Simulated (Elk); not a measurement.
# Does SrFeO3 carry moments in Elk?, part 2 of 2

Aim: find out whether SrFeO3 carries moments when they start parallel, and what they gain.

Elk 11.2.3 (patched build); PBE with U = 5.40 eV, J = 0.90 eV on Fe d; all-electron APW+lo, Dirac cores, scalar-relativistic bands.

So far. Step 2 (Order 1, typed as ferro +): After 24 cycles the largest moment stands at 3.70 μB.

## Step 3: Order 2, typed as no spin polarisation

This run holds no moments, which gives a state to set the others against.

The input, elk.in:

```
tasks
  0

xctype
  20

epsengy
  1e-05

maxscl
  100

rgkmax
  7.0

nempty
  12

swidth
  0.003

lmaxi
  3

sppath
  './'

avec
  7.23540945153 0.00000000000 0.00000000000
  0.00000000000 7.23540945153 0.00000000000
  0.00000000000 0.00000000000 7.23540945153

atoms
  3
  'Sr.in'
  1
  0.0000000000 0.0000000000 0.0000000000   0.000000 0.000000 0.000000
  'Fe.in'
  1
  0.5000000000 0.5000000000 0.5000000000   0.000000 0.000000 0.000000
  'O.in'
  3
  0.0000000000 0.5000000000 0.5000000000   0.000000 0.000000 0.000000
  0.5000000000 0.0000000000 0.5000000000   0.000000 0.000000 0.000000
  0.5000000000 0.5000000000 0.0000000000   0.000000 0.000000 0.000000

ngridk
  6 6 6

dft+u
  1 1
  2 2 0.198446 0.033074
```

Command:

```bash
$ OMP_NUM_THREADS=4 elk
```

Numbers of over 12 decimals in the logs are rounded to 6 here.

The program printed:

```text
Warning(gndstate): forces or DFT+U at lmaxo under 8 : 6
  [figures from our tests cut]: type lmaxo 8 and lmaxapw 10

--- INFO.OUT ---
┌─────────────────────────┐
│ Elk code version 11.2.3 │
└─────────────────────────┘

All units are atomic (Hartree, Bohr, etc.)

┌─────────────────────────────────────────────────┐
│ Ground-state run starting from atomic densities │
└─────────────────────────────────────────────────┘

Lattice vectors :
   7.235409452       0.000000000       0.000000000
   0.000000000       7.235409452       0.000000000
   0.000000000       0.000000000       7.235409452

Species : 1 (Sr)
 parameters loaded from : Sr.in
 name : strontium
 nuclear charge    :   -38.00000000
 electronic charge :    38.00000000
 atomic mass :    159721.4892
 muffin-tin radius :    2.600000000
 number of radial points in muffin-tin :   1193
 inner part over the whole radius :   0.9909106339E-02
 number on inner part of muffin-tin    :    847
 approximate nuclear radius :   0.8067967193E-04
 number of mesh points to nuclear radius :    415
 atomic positions (lattice), magnetic fields (Cartesian) :
  1 :   0.00000000  0.00000000  0.00000000    0.00000000  0.00000000  0.00000000

Species : 2 (Fe)
 parameters loaded from : Fe.in
 name : iron
 nuclear charge    :   -26.00000000
 electronic charge :    26.00000000
 atomic mass :    101799.2075
 muffin-tin radius :    2.038688415
 number of radial points in muffin-tin :    993
 inner part over the whole radius :   0.9910363824E-02
 number on inner part of muffin-tin    :    697
 approximate nuclear radius :   0.7160107270E-04
 number of mesh points to nuclear radius :    335
 atomic positions (lattice), magnetic fields (Cartesian) :
  1 :   0.50000000  0.50000000  0.50000000    0.00000000  0.00000000  0.00000000

Species : 3 (O)
 parameters loaded from : O.in
 name : oxygen
 nuclear charge    :   -8.000000000
 electronic charge :    8.000000000
 atomic mass :    29165.12205
 muffin-tin radius :    1.529016311
 number of radial points in muffin-tin :    593
 inner part over the whole radius :   0.9975473927E-02
 number on inner part of muffin-tin    :    406
 approximate nuclear radius :   0.5115538663E-04
 number of mesh points to nuclear radius :    175
 atomic positions (lattice), magnetic fields (Cartesian) :
  1 :   0.00000000  0.50000000  0.50000000    0.00000000  0.00000000  0.00000000
  2 :   0.50000000  0.00000000  0.50000000    0.00000000  0.00000000  0.00000000
  3 :   0.50000000  0.50000000  0.00000000    0.00000000  0.00000000  0.00000000

Total number of atoms per unit cell :    5
Total muffin-tin volume :    154.0357206
 ratio of muffin-tin to unit cell volume :   0.4066606083

Spin treatment :
 spin-unpolarised

Number of Bravais lattice symmetries :   48
Number of crystal symmetries         :   48
Crystal has inversion symmetry
Real symmetric eigensolver will be used

k-point grid :      6     6     6
k-point offset :    0.000000000       0.000000000       0.000000000
k-point set is reduced with full crystal symmetry group
Total number of k-points :       20

Muffin-tin radius times maximum |G+k| :    7.000000000
 using average radius
Maximum |G+k| for APW functions       :    3.793734710
Maximum (1/2)|G+k|²                   :    7.196211524
Maximum |G| for potential and density :    12.00000000
Constant for pseudocharge density :    8
 order of it for each species :   15  15  15
 order of it for pair densities of each species (exact exchange by exxq0 0: 15) :   15  12   5
Radial integration step length :    1

G-vector grid sizes :     28    28    28
Number of G-vectors :    11067

Maximum angular momentum used for
 APW functions            :    8
 outer part of muffin-tin :    6
 inner part of muffin-tin :    3

Number of empty states         :     60
Total number of valence states :     83
Total number of core states    :     44

Third-order local-orbitals added for an l without core states : T
Total number of local-orbitals :     55

Exchange-correlation functional :     20     0     0
 Perdew-Burke-Ernzerhof, Phys. Rev. Lett. 77, 3865 (1996)
 gradient requirement :    1
 generalised gradient approximation (GGA)

DFT+U calculation
 fully localised limit (FLL)
 see Phys. Rev. B 52, R5467 (1995)
 species : 2 (Fe), l = 2, U =   0.19844600, J =   0.03307400

Smearing type :    3
 Fermi-Dirac
Smearing width :   0.3000000000E-02
Effective electronic temperature (K) :    947.3250744

Mixing type :    3
 Broyden mixing, J. Phys. A: Math. Gen. 17, L317 (1984)

Kohn-Sham potential initialised from atomic data

┌──────────────────────────────┐
│ Self-consistent loop started │
└──────────────────────────────┘

┌─────────────────┐
│ Loop number : 1 │
└─────────────────┘

Energies :
 Fermi                       :     0.164710
 sum of occupied eigenvalues :     -2727.7330669417
 electron kinetic            :      4784.7399598566
 core electron kinetic       :      4553.7211196298
 Coulomb                     :     -9277.2057310830
 Coulomb potential           :     -7275.2499836090
 nuclear-nuclear             :     -659.97597515106
 electron-nuclear            :     -9974.8755998708
 Hartree                     :      1357.6458439388
 Madelung                    :     -5639.5807392785
 xc potential                :     -237.22304318922
 exchange                    :     -182.65513505053
 correlation                 :     -3.917988
 DFT+U                       :     0.200770
 electron entropic           :    -0.50940044185483E-02
 total energy                :     -4678.8432177271

Density of states at Fermi energy :    175.6255673
 (states/Hartree/unit cell)

Estimated indirect band gap :   0.2156418787E-02
 from k-point 10 to k-point 7
Estimated direct band gap   :   0.2262930888E-02
 at k-point 7

Charges :
 core                        :    44.00000000
 valence                     :    44.00000000
 interstitial                :    6.989434043
 muffin-tins (core leakage)
  species : 1 (Sr)
   atom 1                    :    35.92322009     (  0.2927481792E-04)
  species : 2 (Fe)
   atom 1                    :    22.91991261     ( -0.2164178845E-06)
  species : 3 (O)
   atom 1                    :    7.389144419     ( -0.9383394506E-08)
   atom 2                    :    7.389144419     ( -0.9383394506E-08)
   atom 3                    :    7.389144419     ( -0.9383394506E-08)
 total in muffin-tins        :    81.01056596
 total calculated charge     :    87.99948996
 total charge                :    88.00000000
 error                       :   0.5100400576E-03

[... earlier loops left out ...]

┌──────────────────┐
│ Loop number : 31 │
└──────────────────┘

Energies :
 Fermi                       :     0.240279
 sum of occupied eigenvalues :     -2717.2105179131
 electron kinetic            :      4790.5221530610
 core electron kinetic       :      4553.0103975927
 Coulomb                     :     -9282.3733576608
 Coulomb potential           :     -7265.0657748171
 nuclear-nuclear             :     -659.97597515106
 electron-nuclear            :     -9995.2296110536
 Hartree                     :      1372.8322285438
 Madelung                    :     -5649.8404702523
 xc potential                :     -242.66689615702
 exchange                    :     -182.85189307754
 correlation                 :     -3.939836
 DFT+U                       :     0.304259
 electron entropic           :    -0.67110955166166E-02
 total energy                :     -4678.3453854371

Density of states at Fermi energy :    240.5109729
 (states/Hartree/unit cell)

Estimated indirect band gap :   0.9501447949E-03
 from k-point 15 to k-point 17
Estimated direct band gap   :   0.3911531197E-02
 at k-point 9

Charges :
 core                        :    44.00000000
 valence                     :    44.00000000
 interstitial                :    7.128158436
 muffin-tins (core leakage)
  species : 1 (Sr)
   atom 1                    :    36.02207810     (  0.2834681071E-04)
  species : 2 (Fe)
   atom 1                    :    24.12233251     ( -0.2164200925E-06)
  species : 3 (O)
   atom 1                    :    6.909143649     ( -0.3202098586E-08)
   atom 2                    :    6.909143649     ( -0.3202098586E-08)
   atom 3                    :    6.909143649     ( -0.3202098586E-08)
 total in muffin-tins        :    80.87184156
 total calculated charge     :    87.99967594
 total charge                :    88.00000000
 error                       :   0.3240626618E-03

┌──────────────────────────────┐
│ Self-consistent loop stopped │
└──────────────────────────────┘

Warning : forces or DFT+U at lmaxo under 8 : 6

Wrote STATE.OUT
```

The job ended after 61 s (4 threads of Arm Neoverse V2, shared host; peak memory 0.35 GiB).

This step gave:

```
density of states at the Fermi level : 8.839 states/eV/cell
final state                          : non-magnetic (no spin polarisation)
```

It lies 2621 meV a seeded atom over the first start.

## Step 4: Ranking

These are free energies at a smearing of 0.0816 eV, so its entropy term is in the differences. They are divided by the number of seeded atoms, so that cells of unlike size compare.

Orders:

| start | final state | typed order kept | energy over the lowest (meV a seeded atom) | largest sphere moment (μB) | net moment (μB a primitive cell) | DOS at the Fermi level (states/eV a primitive cell) | mesh matched | CPU time (s) |
| --- | --- | --- | --- | --- | --- | --- | --- | --- |
| ferro + | ferromagnetic | yes | 0 | 3.696 | 4.07 | 0.5632 | yes | 527.9 |
| no spin polarisation | non-magnetic | - | 2621 | 0 | 0 | 8.839 | yes | 230.2 |

## Step 5: The lowest state with spin–orbit coupling

Orbital moments arise only with spin–orbit coupling, and measured moments hold them.

The run goes on from the saved lowest state, with the moments along the z axis of the cell.

Changes to elk.in since step 3:

```diff
@@ -1,3 +1,4 @@
 tasks
-  0
+  1
+  15
 
@@ -5,2 +6,5 @@
   20
+
+reducebf
+  0.6
 
@@ -24,2 +28,11 @@
 
+spinpol
+  .true.
+
+spinorb
+  .true.
+
+cmagz
+  .true.
+
 sppath
@@ -39,3 +52,3 @@
   1
-  0.5000000000 0.5000000000 0.5000000000   0.000000 0.000000 0.000000
+  0.5000000000 0.5000000000 0.5000000000   0.000000 0.000000 -0.000600
   'O.in'
```

Command:

```bash
$ OMP_NUM_THREADS=4 elk
```

The program printed:

```text
Warning(gndstate): forces or DFT+U at lmaxo under 8 : 6
  [figures from our tests cut]: type lmaxo 8 and lmaxapw 10
Warning(chksvso): spin-orbit splittings by the second variation are low [figures from our tests cut]: local-orbitals by j (lorbdm 7 and 8, zora) mend levels alone

--- INFO.OUT ---
┌─────────────────────────┐
│ Elk code version 11.2.3 │
└─────────────────────────┘

All units are atomic (Hartree, Bohr, etc.)

┌──────────────────────────────────────────┐
│ Ground-state run resuming from STATE.OUT │
└──────────────────────────────────────────┘

Lattice vectors :
   7.235409452       0.000000000       0.000000000
   0.000000000       7.235409452       0.000000000
   0.000000000       0.000000000       7.235409452

Species : 1 (Sr)
 parameters loaded from : Sr.in
 name : strontium
 nuclear charge    :   -38.00000000
 electronic charge :    38.00000000
 atomic mass :    159721.4892
 muffin-tin radius :    2.600000000
 number of radial points in muffin-tin :   1193
 inner part over the whole radius :   0.9909106339E-02
 number on inner part of muffin-tin    :    847
 approximate nuclear radius :   0.8067967193E-04
 number of mesh points to nuclear radius :    415
 atomic positions (lattice), magnetic fields (Cartesian) :
  1 :   0.00000000  0.00000000  0.00000000    0.00000000  0.00000000  0.00000000

Species : 2 (Fe)
 parameters loaded from : Fe.in
 name : iron
 nuclear charge    :   -26.00000000
 electronic charge :    26.00000000
 atomic mass :    101799.2075
 muffin-tin radius :    2.038688415
 number of radial points in muffin-tin :    993
 inner part over the whole radius :   0.9910363824E-02
 number on inner part of muffin-tin    :    697
 approximate nuclear radius :   0.7160107270E-04
 number of mesh points to nuclear radius :    335
 atomic positions (lattice), magnetic fields (Cartesian) :
  1 :   0.50000000  0.50000000  0.50000000    0.00000000  0.00000000  0.00000000

Species : 3 (O)
 parameters loaded from : O.in
 name : oxygen
 nuclear charge    :   -8.000000000
 electronic charge :    8.000000000
 atomic mass :    29165.12205
 muffin-tin radius :    1.529016311
 number of radial points in muffin-tin :    593
 inner part over the whole radius :   0.9975473927E-02
 number on inner part of muffin-tin    :    406
 approximate nuclear radius :   0.5115538663E-04
 number of mesh points to nuclear radius :    175
 atomic positions (lattice), magnetic fields (Cartesian) :
  1 :   0.00000000  0.50000000  0.50000000    0.00000000  0.00000000  0.00000000
  2 :   0.50000000  0.00000000  0.50000000    0.00000000  0.00000000  0.00000000
  3 :   0.50000000  0.50000000  0.00000000    0.00000000  0.00000000  0.00000000

Total number of atoms per unit cell :    5
Total muffin-tin volume :    154.0357206
 ratio of muffin-tin to unit cell volume :   0.4066606083

Spin treatment :
 spin-polarised
 spin-orbit coupling
 global magnetic field (Cartesian) :    0.000000000       0.000000000       0.000000000
 collinear magnetisation in z-direction

Number of Bravais lattice symmetries :   48
Number of crystal symmetries         :    8
Crystal has inversion symmetry
Real symmetric eigensolver will be used

k-point grid :      6     6     6
k-point offset :    0.000000000       0.000000000       0.000000000
k-point set is reduced with full crystal symmetry group
Total number of k-points :       44

Muffin-tin radius times maximum |G+k| :    7.000000000
 using average radius
Maximum |G+k| for APW functions       :    3.793734710
Maximum (1/2)|G+k|²                   :    7.196211524
Maximum |G| for potential and density :    12.00000000
Constant for pseudocharge density :    8
 order of it for each species :   15  15  15
 order of it for pair densities of each species (exact exchange by exxq0 0: 15) :   15  12   5
Radial integration step length :    1

G-vector grid sizes :     28    28    28
Number of G-vectors :    11067

Maximum angular momentum used for
 APW functions            :    8
 outer part of muffin-tin :    6
 inner part of muffin-tin :    3

Number of empty states         :     60
Total number of valence states :    166
Total number of core states    :     44

Third-order local-orbitals added for an l without core states : T
Total number of local-orbitals :     55

Exchange-correlation functional :     20     0     0
 Perdew-Burke-Ernzerhof, Phys. Rev. Lett. 77, 3865 (1996)
 gradient requirement :    1
 generalised gradient approximation (GGA)

DFT+U calculation
 fully localised limit (FLL)
 see Phys. Rev. B 52, R5467 (1995)
 species : 2 (Fe), l = 2, U =   0.19844600, J =   0.03307400

Smearing type :    3
 Fermi-Dirac
Smearing width :   0.3000000000E-02
Effective electronic temperature (K) :    947.3250744

Mixing type :    3
 Broyden mixing, J. Phys. A: Math. Gen. 17, L317 (1984)

Potential read in from STATE.OUT

┌──────────────────────────────┐
│ Self-consistent loop started │
└──────────────────────────────┘

[... earlier loops left out ...]

┌──────────────────┐
│ Loop number : 20 │
└──────────────────┘

Energies :
 Fermi                       :     0.251983
 sum of occupied eigenvalues :     -2717.9677321433
 electron kinetic            :      4790.8494529603
 core electron kinetic       :      4552.9574821845
 Coulomb                     :     -9282.7104396456
 Coulomb potential           :     -7265.9546610584
 nuclear-nuclear             :     -659.97597515106
 electron-nuclear            :     -9994.9832889466
 Hartree                     :      1372.2488244521
 Madelung                    :     -5649.7331091163
 xc potential                :     -242.56046404107
 xc effective B-field        :    -0.302060
 external B-field            :      0.000000
 exchange                    :     -183.00796415836
 correlation                 :     -3.927754
 DFT+U                       :     0.353817
 electron entropic           :    -0.55252528717775E-03
 total energy                :     -4678.4434405482
 (external B-field energy excluded from total)

Density of states at Fermi energy :    15.35080533
 (states/Hartree/unit cell)

Estimated indirect band gap :   0.8713814906E-02
 from k-point 44 to k-point 8
Estimated direct band gap   :   0.2952186570E-01
 at k-point 19

Charges :
 core                        :    44.00000000
 valence                     :    44.00000000
 interstitial                :    7.194374837
 muffin-tins (core leakage)
  species : 1 (Sr)
   atom 1                    :    36.03285446     (  0.2842151596E-04)
  species : 2 (Fe)
   atom 1                    :    23.95535832     ( -0.2164205650E-06)
  species : 3 (O)
   atom 1                    :    6.939155097     ( -0.2377203767E-08)
   atom 2                    :    6.939155097     ( -0.2377203767E-08)
   atom 3                    :    6.939102188     ( -0.2374209718E-08)
 total in muffin-tins        :    80.80562516
 total calculated charge     :    87.99961703
 total charge                :    88.00000000
 error                       :   0.3829650216E-03

Moments :
 interstitial                :   0.1446688645
 muffin-tins
  species : 1 (Sr)
   atom 1                    :   0.7837645486E-02
  species : 2 (Fe)
   atom 1                    :    3.692866362
  species : 3 (O)
   atom 1                    :   0.7403048391E-01
   atom 2                    :   0.7403048391E-01
   atom 3                    :   0.7337736913E-01
 total in muffin-tins        :    3.922142345
 total moment                :    4.066811209

┌──────────────────────────────┐
│ Self-consistent loop stopped │
└──────────────────────────────┘

Warning : forces or DFT+U at lmaxo under 8 : 6

Wrote STATE.OUT
```

Elapsed: 6 min, on 4 threads; peak memory 0.42 GiB.

Spin moment in the muffin-tin sphere by atom:

| atom | spin moment in the muffin-tin sphere (μB) |
| --- | --- |
| Sr1 | 0.01 |
| Fe2 | 3.69 |
| O3 | 0.07 |
| O4 | 0.07 |
| O5 | 0.07 |

This step gave:

* density of states at the Fermi level: 0.5641 states/eV/cell
* moment between the spheres: 0.1447 μB
* magnetization: 4.067 μB
* final state: ferromagnetic

Orbital moment <L> in the sphere by atom:

| atom | x (μB) | y (μB) | z (μB) | size |
| --- | --- | --- | --- | --- |
| Sr1 | 0.0000 | 0.0000 | 0.0001 | 0.0001 |
| Fe2 | 0.0000 | 0.0000 | 0.0105 | 0.0105 |
| O3 | 0.0000 | 0.0000 | 0.0026 | 0.0026 |
| O4 | 0.0000 | 0.0000 | 0.0026 | 0.0026 |
| O5 | 0.0000 | 0.0000 | -0.0006 | 0.0006 |

## Step 6: Outcome

```json
{
 "lower run": "with moments",
 "largest site moment": "3.70 μB",
 "run without spin seeds, over the lowest": "2621 meV a seeded atom",
 "with spin–orbit coupling: largest spin moment and its orbital moment": "3.69 and 0.0105 μB"
}
```

**Reading.** The crystal holds moments, up to 3.70 μB, and gains 2621 meV a seeded atom by them. Under a U a spinless open shell is left with part-filled orbitals, which the U penalises, so its energy is no clean measure of what the moments gain. The orbital moment is almost quenched. No antiferromagnetic order was tried, so the session says nothing on how the moments order. Computed site moments are spin alone, inside the muffin-tin sphere; measured ones also hold the orbital part and what lies outside the sphere, and fluctuations can lower them. With a GGA and lmaxo under 10 this build's totals carry angular errors that reach some ten meV an atom in oxides, so smaller differences are in doubt. Under a U a part-filled d shell can order its orbitals; no such lower state was searched for, and the cell's symmetry can forbid it.

Comparison with the measured values:

| quantity | measured | PBE with U = 5.40 eV, J = 0.90 eV on Fe d |
| --- | --- | --- |
| moment (Fe) (μB) | 2.96 | 3.70 (+24.9 %) |

Measured values from arxiv:1207.0921 (2012).

Verdict: The moment is off by +24.9 %. No cell relaxation is part of this session.

[Logs and program files are shortened in this print: banners, set-up blocks, solver, clock and traceback lines can be left out without a mark of their own.]

[Logs are printed without paths, hosts, clocks, repeated set-up lines and the standing remarks that a program may print on its own settings, such as how far it seeks lower states.]

[Hosts, paths, dates, database ids (printed as entryN), source tags and the programs' standing remarks are cut or masked in the printed files.]

[Where a cell is said to come from a database of computed structures, the database is the Materials Project.]
